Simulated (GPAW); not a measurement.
# Cost against accuracy in the optics of BaTiO3

Aim: to see which settings the spectrum of BaTiO3 depends on, and what each costs.

Main program and level: GPAW 26.7.0; DFT, PBE, plane-wave PAW (GPAW data sets), scalar-relativistic, RPA, optical limit.

**1. The structure**

The structure is cubic, space group Pm-3m (No. 221). Conventional cell: a = 4.006 Å, b = 4.006 Å, c = 4.006 Å, α = 90.00°, β = 90.00°, γ = 90.00°. Ba has 12 O at 2.83 Å nearest. Ti has 6 O at 2.00 Å nearest. Nearest to O lie 2 Ti at 2.00 Å and 4 Ba at 2.83 Å. Farther neighbours and most contacts between anions are not listed.

Coordinates:

```cif
data_structure
_symmetry_space_group_name_H-M 'P 1'
_symmetry_Int_Tables_number 1
_cell_length_a 4.0060
_cell_length_b 4.0060
_cell_length_c 4.0060
_cell_angle_alpha 90.000
_cell_angle_beta 90.000
_cell_angle_gamma 90.000
_cell_volume 64.29
loop_
_atom_site_label
_atom_site_type_symbol
_atom_site_fract_x
_atom_site_fract_y
_atom_site_fract_z
_atom_site_occupancy
Ba1 Ba 0.50000 0.50000 0.50000 1
Ti2 Ti 0.00000 0.00000 0.00000 1
O3 O 0.00000 0.00000 0.50000 1
O4 O 0.00000 0.50000 0.00000 1
O5 O 0.50000 0.00000 0.00000 1
```

**2. Bands for the response**

The response needs many more empty bands than the density does.

This step: DFT, PBE, plane-wave PAW (GPAW data sets), scalar-relativistic, bands at fixed density (GPAW 26.7.0).

File nscf.py:

```python
from ase.dft.bandgap import bandgap
from gpaw import GPAW, FermiDirac

calc = GPAW('gs.gpw').fixed_density(kpts={'size': (8, 8, 8), 'gamma': True}, nbands=62, convergence={'bands': 56},
                                    occupations=FermiDirac(0.001), txt='nscf.txt')
print('gap (eV)', bandgap(calc, output=None)[0])
print('direct gap (eV)', bandgap(calc, direct=True, output=None)[0])
print('top band over the Fermi level (eV)', min(calc.get_eigenvalues(kpt=k)[55] for k in range(len(calc.get_ibz_k_points()))) - calc.get_fermi_level())
calc.write('full.gpw', mode='all')
```

Launch:

```console
$ OMP_NUM_THREADS=1 python nscf.py
```

Numbers of over 12 decimals in the logs are rounded to 6 here.

Output:

```text
Diagonalizing LCAO Hamiltonian
Converting LCAO to pw mode
convergence criteria:
- Maximum integral of absolute [eigenst]ate change: 4e-08 eV^2 / valence electron
maximum number of iterations: 150

SCF iterations
|iter     |      energy | eigst |  dens |
|iter:   1||             | +3.40 |       |
|iter:   2||             | +2.20 |       |
|iter:   3||             | +1.00 |       |
[...]
|iter:  11||             | -6.45 |       |
|iter:  12||             | -7.13 |       |
|iter:  13||             | -7.51c|       |
SCF steps: 13
  __  _  _
 | _ |_)|_||  |
 |__||  | ||/\| - 26.7.0

Versions:
  Python: 3.12.14
  ASE:    3.29.0
  Numpy:  2.5.5
  Scipy:  1.18.1
  Libxc:  7.0.0

Input parameters:
  mode=PW(ecut=550.0),
  convergence={'bands': 56},
  gpts=array([24, 24, 24]),
  kpts=MonkhorstPack(size=(8, 8, 8), gamma=True),
  maxiter=150,
  nbands=62,
  occupations=Occupations(name='fermi-dirac', width=0.001, fixmagmom=False),
  parallel={},
  xc=XC(name='PBE')

--- standard output ---
gap (eV) 1.777606
direct gap (eV) 1.907782
top band over the Fermi level (eV) 29.430534
```

Elapsed: 79 s, on 1 thread of Arm Neoverse V2, shared host; peak memory 0.26 GiB.

Numbers from this step:

- gap on the k-mesh: 1.778 eV
- direct gap on the mesh: 1.908 eV

**3. Dielectric function, RPA**

Local fields let the induced charge screen the field inside the cell, which as a rule lowers ε, most along directions where the density is uneven.

This step: DFT, PBE, plane-wave PAW (GPAW data sets), scalar-relativistic, RPA, optical limit (GPAW 26.7.0).

File df.py:

```python
from gpaw.response.df import DielectricFunction

df = DielectricFunction('full.gpw', frequencies={'type': 'nonlinear', 'domega0': 0.03, 'omega2': 8},
                        ecut=70,
                        eta=0.12,
                        nbands=56,
                        txt='df.txt')
for direction in ['x']:
    df.get_dielectric_function(xc='RPA', direction=direction, filename=f'df_{direction}.csv')
```

Launch:

```console
$ OMP_NUM_THREADS=1 python df.py
```

Output:

```text
Using integrator: PointIntegrator
NonLinearFrequencyDescriptor(from 0.000 to 90.926 eV, 532 points)
Nonperiodic BCs:  [False False False]
Using integrator: PointIntegrator
NonLinearFrequencyDescriptor(from 0.000 to 90.926 eV, 532 points)
Nonperiodic BCs:  [False False False]

Calculating chi0 body with:
    Ground state adapter containing:
    Number of spins: 1
    Number of kpoints: 512
    Number of irreducible kpoints: 35
    Number of completely occupied states: 20
    Number of partially occupied states: 20

    Linear response parametrization:
    q_c: [0.0, 0.0, 0.0]
[...]
Calculating chi0 optical extensions with:
    Ground state adapter containing:
    Number of spins: 1
    Number of kpoints: 512
    Number of irreducible kpoints: 35
    Number of completely occupied states: 20
    Number of partially occupied states: 20

    Linear response parametrization:
    Number of frequency points: 532
    Planewave cutoff: 70.0
    Number of bands: 56
    Number of planewaves: 81
    Broadening (eta): 0.12
Integrating chi0 head and wings.

Symmetries of q_c:
    Direct symmetries (Uq -> q): 48
    Indirect symmetries (TUq -> q): 0
In total 48 allowed symmetries.

35 groups of equivalent kpoints. 93.1640625% reduction.

Integral kind: spectral function wings
```

It took 16 s on 1 thread; peak memory 0.46 GiB.

Numbers from this step:

| Property | Result |
| --- | --- |
| electronic dielectric constant ε∞, mean over x, y and z (by symmetry where fewer were run) | 6.073 |
| main peak of Im epsilon, first axis | 3.999 eV |

The Im ε, E ∥ x has structure finer than the step of the table below, so its rows give means over 0.5 eV, whole bins alone (the curve runs from 0 to 14.0 eV). Peaks (eV: height): 3.34: 5.36, 3.98: 7.46, 7.21: 4.71, 8.39: 4.65.

Values under the direct gap are tails of Lorentzian lines. Im ε, E ∥ x against photon energy; means over each step:

photon energy (eV), Im ε, E ∥ x and a bar:
```
      0.5       0.03 
      1.0       0.07 
      1.5       0.17 #
      2.0       0.66 ###
      2.5       1.82 ########
      3.0       3.43 ##############
      3.5       4.83 ####################
      4.0       7.08 ##############################
      4.5       5.59 ########################
      5.0       3.69 ################
      5.5       2.69 ###########
      6.0       3.02 #############
      6.5       3.27 ##############
      7.0       4.47 ###################
      7.5       4.01 #################
      8.0       3.50 ###############
      8.5       4.47 ###################
      9.0       4.49 ###################
      9.5       3.79 ################
     10.0       3.71 ################
     10.5       3.51 ###############
     11.0       2.59 ###########
     11.5       2.39 ##########
     12.0       1.79 ########
     12.5       1.25 #####
     13.0       0.88 ####
     13.5       0.71 ###
```

**4. ALDA kernel with scissors of 2 eV**

ALDA on top of RPA lets exchange and correlation respond too.

This step: DFT, PBE, plane-wave PAW (GPAW data sets), scalar-relativistic, linear-response TDDFT with the ALDA kernel, optical limit (GPAW 26.7.0).

Edit df.py of step 3 so:

```diff
@@ -6,4 +6,5 @@
                         nbands=56,
+                        eshift=2,
                         txt='df.txt')
 for direction in ['x']:
-    df.get_dielectric_function(xc='RPA', direction=direction, filename=f'df_{direction}.csv')
+    df.get_dielectric_function(xc='ALDA', direction=direction, filename=f'df_{direction}.csv')
```

Launch:

```console
$ OMP_NUM_THREADS=1 python df.py
```

Output:

```text
Using integrator: PointIntegrator
NonLinearFrequencyDescriptor(from 0.000 to 90.926 eV, 532 points)
Nonperiodic BCs:  [False False False]
Using integrator: PointIntegrator
NonLinearFrequencyDescriptor(from 0.000 to 90.926 eV, 532 points)
Nonperiodic BCs:  [False False False]

Calculating chi0 body with:
    Ground state adapter containing:
    Number of spins: 1
    Number of kpoints: 512
    Number of irreducible kpoints: 35
    Number of completely occupied states: 20
    Number of partially occupied states: 20

    Linear response parametrization:
    q_c: [0.0, 0.0, 0.0]
[...]
Calculating chi0 optical extensions with:
    Ground state adapter containing:
    Number of spins: 1
    Number of kpoints: 512
    Number of irreducible kpoints: 35
    Number of completely occupied states: 20
    Number of partially occupied states: 20

    Linear response parametrization:
    Number of frequency points: 532
    Planewave cutoff: 70.0
    Number of bands: 56
    Number of planewaves: 81
    Broadening (eta): 0.12
Integrating chi0 head and wings.

Symmetries of q_c:
    Direct symmetries (Uq -> q): 48
    Indirect symmetries (TUq -> q): 0
In total 48 allowed symmetries.

35 groups of equivalent kpoints. 93.1640625% reduction.

Integral kind: spectral function wings
```

Elapsed: 21 s, on 1 thread; peak memory 1.2 GiB.

This step gave:

```
electronic dielectric constant ε∞, mean over x, y and z (by symmetry where fewer were run) : 4.854
main peak of Im epsilon, first axis                                                        : 5.998 eV
```

The Im ε has structure finer than the step of the table below, so its rows give means over 0.5 eV, whole bins alone (the curve runs from 0 to 14.0 eV). Peaks (eV: height): base run 3.34: 5.36, 3.98: 7.46, 7.21: 4.71, 8.39: 4.65; ALDA kernel with scissors of 2 eV 5.32: 5.48, 6.02: 7.66, 9.22: 4.78, 10.38: 4.83.

The runs together. Im ε against photon energy; means over each step:

| photon energy (eV) | base run | ALDA kernel with scissors of 2 eV |
| --- | --- | --- |
| 0.5 | 0.0299 | 0.00822 |
| 1.0 | 0.0708 | 0.0172 |
| 1.5 | 0.167 | 0.0278 |
| 2.0 | 0.664 | 0.0417 |
| 2.5 | 1.82 | 0.0620 |
| 3.0 | 3.43 | 0.0971 |
| 3.5 | 4.83 | 0.191 |
| 4.0 | 7.08 | 0.695 |
| 4.5 | 5.59 | 1.88 |
| 5.0 | 3.69 | 3.53 |
| 5.5 | 2.69 | 4.99 |
| 6.0 | 3.02 | 7.29 |
| 6.5 | 3.27 | 5.68 |
| 7.0 | 4.47 | 3.73 |
| 7.5 | 4.01 | 2.71 |
| 8.0 | 3.50 | 3.04 |
| 8.5 | 4.47 | 3.34 |
| 9.0 | 4.49 | 4.55 |
| 9.5 | 3.79 | 4.10 |
| 10.0 | 3.71 | 3.63 |
| 10.5 | 3.51 | 4.60 |
| 11.0 | 2.59 | 4.53 |
| 11.5 | 2.39 | 3.82 |
| 12.0 | 1.79 | 3.74 |
| 12.5 | 1.25 | 3.49 |
| 13.0 | 0.884 | 2.57 |
| 13.5 | 0.715 | 2.31 |

ε∞ goes from 6.07 to 4.85 and the main peak goes from 4.00 to 6.00 eV, at about the same cost with the bands' step included (this step alone took 21 s, against 16 s). Kernel and scissors change together here, so their effects are mixed.

**5. Outcome**

| Item | Value |
| --- | --- |
| electronic dielectric constant ε∞, mean over x, y and z (by symmetry where fewer were run) (RPA) | 6.07 |
| main peak of Im epsilon, first axis | 4.00 eV |

In words: ε∞ moves in “ALDA kernel with scissors of 2 eV” (-20 %). On the mesh the gap is 1.78 eV and the least direct gap 1.91 eV, so on this mesh the band edges lie at different points. In the base spectrum excitons and phonon-assisted transitions are missing; PBE gaps are as a rule too small, which pulls the onset down and ε∞ up. Spin-orbit coupling is left out although heavy atoms are present. The sum runs over mesh points, so small or evenly spaced maxima can still be ripples of the mesh. In this version of GPAW the matrix elements of the optical limit are incomplete, which can lower ε − 1 by up to a tenth where first-row anions or d states rule, and shift it by more in d metals.

[Machine, clock and banner lines and Python warnings are left out of the logs.]

[Logs are printed without paths, hosts, clocks, repeated set-up lines and the standing remarks that a program may print on its own settings, such as how far it seeks lower states.]

[Hosts, paths, dates, database ids (printed as entryN), source tags and the programs' standing remarks are cut or masked in the printed files.]
